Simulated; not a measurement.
# Sb_N-Si_Al in AlN (P6_3mc), charge −1, part 2 of 2

One charge state (−1) of a complex in AlN (P6_3mc), run in a cell of 72 host atoms with 1 N and 1 Al taken out and 1 Sb and 1 Si put in.

Plane-wave PAW DFT, r2SCAN; relaxation and single points of a defect supercell at fixed charge in a uniform background.

So far: The structure; Geometry, r2SCAN.

## Step 3: Levels and charges at this geometry

Level of this step: plane-wave PAW DFT, r2SCAN; single point of a charged defect supercell on the structure relaxed with r2SCAN; PAW set soft_1.

Defect states can disperse in a cell of this size, so the energy is taken again at a 2×2×2 shifted mesh, on the relaxed structure. This run also reports how far each state near the gap is spread.

The sampling is now a 2×2×2 shifted mesh.

File qm1.point/input.yaml:

```yaml
crystal:
  checkpoint: "../qm1.relax.run"
  host: checkpoint
total_charge: -1
basis:
  ecutwfc: 500
  xc_grid: 2
hamiltonian:
  xc: r2scan
  pseudopotentials: { kind: paw, paw: { folder: soft_1 } }
kpoints:
  mp_grid: { grid: [2, 2, 2], shift: [0.5, 0.5, 0.5] }
scf:
  occupations: { method: fermi_dirac, width: 0.01 }
  max_iter: 80
output:
  forces: true
  eigenvalues: true
  charged_corrections:
    epsilon: [4.49, 4.49, 4.72]
    static_epsilon: [8.15, 8.15, 9.65]
    defect_position: [0.666667, 0.5, 0.47]
  eigenstates: { localisation: true }
  populations: true
  band_densities: [{ bands: [v1, v1] }, { bands: [c1, c1] }]
  write_density: true
  write_potential: true
  volumetric_format: npy
checkpoint:
  read: "../qm1.relax.run"
  write: "../qm1.point.run"
  compress: false
  write_wavefunctions: false
  write_every: 100000
```

Started as:

```console
> dft run input.yaml --threads 4 --pin off --max-ram 7536MiB --backend cpu --events-out ev --progress --plain --runs-dir out
```

Numbers of over 12 decimals in the logs are rounded to 6 here.

Log:

```text
[...]
crystal.checkpoint: the structure is that of <dir>, a `relax` run, at its step 11: its result, under r2scan at a charge of -1 e; 72 atoms read, 0 with a starting moment; crystal.structure_sha256 for this input is
[...]
Crystal: 72 atoms, lattice volume = 748.907 Å³
Basis set: ecut = 500 eV, 18913 PW (Γ), exchange–correlation on 144×144×150 points (8 copies of the dense FFT grid, shifted against one another)
Bands: 222, of which v1, the nominal top of the filled ones, is band 150 counted from 1 (149 counted from 0)
Symmetry: 1 space group operations
[...]
k-points: 4 of 8 (time reversal used)
[...]
SCF iter   6: F=-39615.218480 eV  HF=-39615.218480 eV  |F-HF|=1.23e-9  |Δ(HF+E_count)|=   1.68e-7  Δρ=3.32e-6  dr2=6.58e-8  dr2_τ=7.83e-9  ethr=3.33e-11  ⟨swp⟩=12.2  Hψ=6910  notcnv=0
SCF 1 converged in 6 iterations: F = -39615.218480 eV  dr2 = 6.58e-8
[...]
SCF converged after 6 iterations
Free energy (F): -39615.218480 eV
[...]
Internal energy: -39615.218480 eV  (E = F + TS)
E sigma→0 (E₀):  -39615.218480 eV
Fermi energy:    11.691551 eV
[...]
--- Forces (eV/Å), atoms counted from 1 ---
  atom   1  Al     0.02686587    -0.02109265    -0.04640621
  atom   2  Al    -0.05775046     0.01312061    -0.01390089
  [... 23 atoms left out ...]
  atom  26  Al    -0.01789030     0.04047299    -0.02577918
  [... 6 atoms left out ...]
  atom  33  Al     0.02407265    -0.02020100    -0.01420526
  atom  34  Al    -0.02418767     0.02545027    -0.03407107
  atom  35  Sb     0.04120443    -0.03442846     0.03729716
  [... 1 atom left out ...]
  atom  37  Al     0.01465812    -0.03658642    -0.00563342
  [... 20 atoms left out ...]
  atom  58  Si    -0.05492962    -0.02238265    -0.02234350
  atom  59  N     -0.00474150     0.01624055     0.07952167
  atom  60  N     -0.05213127     0.01409911     0.00081108
  [... 3 atoms left out ...]
  atom  64  N      0.01227720     0.01722059    -0.04654145
  [... 2 atoms left out ...]
  atom  67  N     -0.00044452    -0.01410256    -0.02170986
  [... 5 atoms left out ...]
  max |Σ_I F_I| component: 4.43e-2 eV/Å
[...]
F Makov-Payne    = n/a  (the rows are of the electrons' constant alone; dft place-levels tells what screens the charge)
[...]
--- Band table (eV) ---
[...]
[... further k-points left out ...]
--- Löwdin populations: 72 sites ---
  site symbol       q [e]
     0     Al      1.8652
     1     Al      1.8591
  [... 23 atoms left out ...]
    25     Al      2.0896
  [... 6 atoms left out ...]
    32     Al      2.0680
    33     Al      2.0911
    34     Sb     15.1587
  [... 1 atom left out ...]
    36     Al      1.8911
  [... 20 atoms left out ...]
    57     Si      3.3142
    58      N      6.0484
    59      N      6.0850
  [... 3 atoms left out ...]
    63      N      6.0256
  [... 2 atoms left out ...]
    66      N      6.0481
  [... 5 atoms left out ...]
  spilling = 0.008722 (of n_electrons = 300.000000)
--- Band densities, each state counted as filled ---
  window                                       electrons  max residual (eV)  cut levels
  bands: [v1, v1]                               2.000000             1.2e-9           0
  bands: [c1, c1]                               2.000000             9.2e-5           0
```

Run time: 91 s. Hardware: 4 threads of Arm Neoverse V1, shared host; peak memory 4.1 GiB.

The column dr2 measures how far the density is from self-consistency, as an energy; F and HF (Harris–Foulkes) agree once it is small.

Under r2SCAN at a 2×2×2 shifted mesh the largest force component on this structure is 0.14 eV/Å, so it isn't at rest in these settings.

From eigenstates.tsv, first k-point; energies on the run's zero. The participation number counts the atoms that a state is spread over, of 72; bands count from 0.

```csv
spin,band,energy (eV),occupation,participation,largest share on,share
both,144,6.881,2.00,37.9,N19,0.06
both,145,7.007,2.00,35.4,N3,0.05
both,146,8.585,2.00,8.0,Sb35,0.29
both,147,8.730,2.00,7.0,Sb35,0.33
both,148,8.968,2.00,6.3,Sb35,0.35
both,149,10.587,2.00,8.4,Si58,0.27
both,150,12.963,0.00,57.6,Si58,0.05
both,151,13.052,0.00,51.8,Al26,0.05
both,152,13.212,0.00,50.2,Si58,0.04
both,153,13.315,0.00,46.3,Al26,0.07
both,154,13.460,0.00,66.1,Al57,0.03
```

Under r2SCAN at the first k-point of a 2×2×2 shifted mesh, the highest filled state is spread over 8 of 72 atoms, and the lowest empty one, 2.38 eV above it, is spread over 58 of 72 atoms.

Löwdin populations of the atoms near the centre, and their excess over far atoms of the same element, which can also hold differences between inequivalent host sites (the log counts sites from 0):

```csv
atom,distance from the centre (Å),electrons,excess
Sb35,0.75,15.159,-
Si58,1.64,3.314,-
N67,2.48,6.048,-0.031
N59,2.49,6.048,-0.031
N64,2.54,6.026,-0.054
Al34,2.74,2.091,0.223
Al26,2.75,2.090,0.221
Al33,2.85,2.068,0.199
```

Smooth density of the highest filled band in the ab plane at fractional z = 0.470, through the centre, with atoms of Al and N and Sb within 0.45 Å of it.

Ten steps, logarithmic in the rise over the least value, from '0' (0.00 Å⁻³) to '9' (0.23 Å⁻³), each cell a mean:
```
00000000000000000000001110
00000110011000000000012210
21001220122100000000023211
31002442332000000000122355
23314762321001111001114885
56525862110011121000048983
87525640000000000000268746
87523420000000000000244368
87412210000000000000021588
65201100000000001111122477
31000000000000001222221233
21000000000000001232025675
21001110000100012221158985
10000000000100001210268863
00000000001110001100134310
00000000001110000000012210
00000000001110000000123210
00000000000100000001122100
00000000000000000000001110
00000000000000011000001220
00000011000000121000012210
00000110000000000000001220
00001100000011100000012210
00001000000001000000011100
```
Columns run along a (9.3 Å), rows up along b (9.3 Å). Atoms in or near the plane, at fractional coordinates: Al at (0.11, 0.22), N at (0.21, 0.10), Al at (0.10, 0.57), N at (0.21, 0.45), Al at (0.10, 0.87), N at (0.24, 0.78), Al at (0.42, 0.18), N at (0.55, 0.10), Al at (0.42, 0.57), Sb at (0.58, 0.46), Al at (0.45, 0.89), N at (0.56, 0.78), Al at (0.78, 0.22), N at (0.89, 0.11) and more.

Smooth density of the lowest empty band in the ab plane at fractional z = 0.470, through the centre, with atoms of Al and N and Sb within 0.45 Å of it.

Ten steps, logarithmic in the rise over the least value, from '0' (0.02 × 1e-2 Å⁻³) to '9' (3.60 × 1e-2 Å⁻³), each cell a mean:
```
12344567765313322343211222
12334565543101322343212221
22223433221003432333112221
22222467631125665332123432
34335899634447985322235643
44446997456448973123246543
54346764677547741222133323
44334346787534322221244224
44222467887422233213565324
43113566764212233225775323
32124444431221233247875223
21234577532321234247764454
12346898534432345245545763
23346997334433433112247752
22235763345422223100256531
22234323444311333101243222
33344444443212332112222222
34444543222113321011111222
23334422211112221121101122
22333467531113554322102443
12324898533226875333224664
12236897456448973233235662
11146754677447741333235530
11245446776335422333212211
```
Columns run along a (9.3 Å), rows up along b (9.3 Å). Atoms in or near the plane, at fractional coordinates: Al at (0.11, 0.22), N at (0.21, 0.10), Al at (0.10, 0.57), N at (0.21, 0.45), Al at (0.10, 0.87), N at (0.24, 0.78), Al at (0.42, 0.18), N at (0.55, 0.10), Al at (0.42, 0.57), Sb at (0.58, 0.46), Al at (0.45, 0.89), N at (0.56, 0.78), Al at (0.78, 0.22), N at (0.89, 0.11) and more.

Valence density in the ab plane at fractional z = 0.470, through the centre, with atoms of Al and N and Sb within 0.45 Å of it. It is the smooth field of the valence electrons, not physical close to the nuclei.

Ten steps, logarithmic in the rise over the least value, from '_' (0.06 × 1e0 e/Å³) to '@' (9.66 × 1e0 e/Å³), each cell a mean:
```
__..::----::....__....::----::....__....::::::::..__
::............::::::....__..::::::::....____..::::::
--::____..::--==----..____::--====--::____..::--====
--..__..--==++**++--..__::==****++==::__..--++****++
--....::==**##**++--..::==**####++==::..::==**##**++
::::::--++####++==::..--++**##**==::....--++****++==
::::::--++**++--::....--++**++==::..__..--==++++==--
::::::--====--..____..--====--::..____..::--==------
::::..::::::..........::::::::........::::----::----
::..____..::::::::::..__..::::------------::::::----
--..____::--====--::....::--==++++======--::----==--
--::..::==++**++==::..::--==**%%%%**==------==++++==
--::::==**####**==::::--==**%%@@%%**==--::==++****++
::..::==**##**++--....--==##@@@@##==::::::++**##**==
....::==****++--......::==**##**==::....--++****==::
__..::======::..____..--======--::..__..--======::..
__..::::::::..______..--------::..____..::--::::..__
......____..........::::::::::..........__..........
--..____..::----::::......::::------::____..::------
--::__..--==++++==::..__::--++++++==::__..--==++**++
--....--++**##**==::..::==++####**==::..::==**####++
::..::==**####++--::..--++**####++--..::--++####**==
....::++**##++==::....--++****++--....::--++****==::
__..::==++==--::..__..--==++==--..____..--====--::__
```
Columns run along a (9.3 Å), rows up along b (9.3 Å). Atoms in or near the plane, at fractional coordinates: Al at (0.11, 0.22), N at (0.21, 0.10), Al at (0.10, 0.57), N at (0.21, 0.45), Al at (0.10, 0.87), N at (0.24, 0.78), Al at (0.42, 0.18), N at (0.55, 0.10), Al at (0.42, 0.57), Sb at (0.58, 0.46), Al at (0.45, 0.89), N at (0.56, 0.78), Al at (0.78, 0.22), N at (0.89, 0.11) and more.

From the caveats of place-levels on the r2SCAN run of this state at a 2×2×2 shifted mesh, each cut to its opening words:

- charge −1: its alignment with the host at atomic sites is doubtful: the mean over the far sites moves by +0.0538 eV from their farther parts to their nearer, more than [...]
- charge −1: its sublattices stand up to 0.0196 Å off the host's, which by the two runs' forces adds about +0.01 eV to its energy against the host's, and moves the band [...]
- charge −1: its displacements don't fall off away from the defect: farther atoms stand 0.027 Å off the host's places

## Step 4: What came out

| Item | Value |
| --- | --- |
| charge | −1 |
| total moment | none, the run has no spin polarisation |
| energy gained in the first finished relaxation of this state as set up | 17.68 eV, from the randomly displaced start |
| largest displacement from the ideal sites | 0.69 Å |
| atoms nearest to the centre | Sb 0.75, Si 1.64, N 2.48, N 2.49, N 2.54, Al 2.74, Al 2.75 Å |
| correction by place-levels, image charge and alignment (r2SCAN) | -0.19 eV |
| highest filled state at the first k-point | spread over 8 of 72 atoms |
| lowest empty state at the first k-point | 2.38 eV above it, spread over 58 of 72 atoms |

What this shows: At charge −1 the cell relaxes by 17.68 eV from its start (a figure that depends in part on that start) in its first finished relaxation; after the last one (r2SCAN) atoms stand up to 0.69 Å from the ideal sites; at the first k-point the highest filled state is spread over 8 of 72 atoms and the lowest empty one lies 2.38 eV above it. place-levels (r2SCAN) holds charge −1 at 0 μB, and puts (0/−1) at 4.22 eV above the valence top, with a gap of 4.88 eV. The energy fell by 17.677 eV from the randomly displaced start; against the sites as typed, Si58 ends farthest off, by 0.69 Å, once the mean shift is taken out. Against a neutral run at the same places, place-levels reads the difference in charge as narrow (1.11 Å where it is widest against the cell, wide from 1.40 Å); the carrier so read can be that of either run. Limits: r2SCAN makes the gap too small and tends to spread out bound carriers; spin–orbit coupling, which can matter with heavy atoms, is left out; force components of up to 0.14 eV/Å remain in a run at the final settings.

[Logs are printed without paths, hosts, clocks, repeated set-up lines and the standing remarks that a program may print on its own settings, such as how far it seeks lower states.]

[Hosts, paths, dates, database ids (printed as entryN), source tags and the programs' standing remarks are cut or masked in the printed files.]

[A defect's name tells the site on which it was built; relaxed atoms can leave that site.]

[For some hosts the program warned that the k-mesh of the response run may be too coarse for force constants and the static dielectric constant; such warnings are not shown here.]
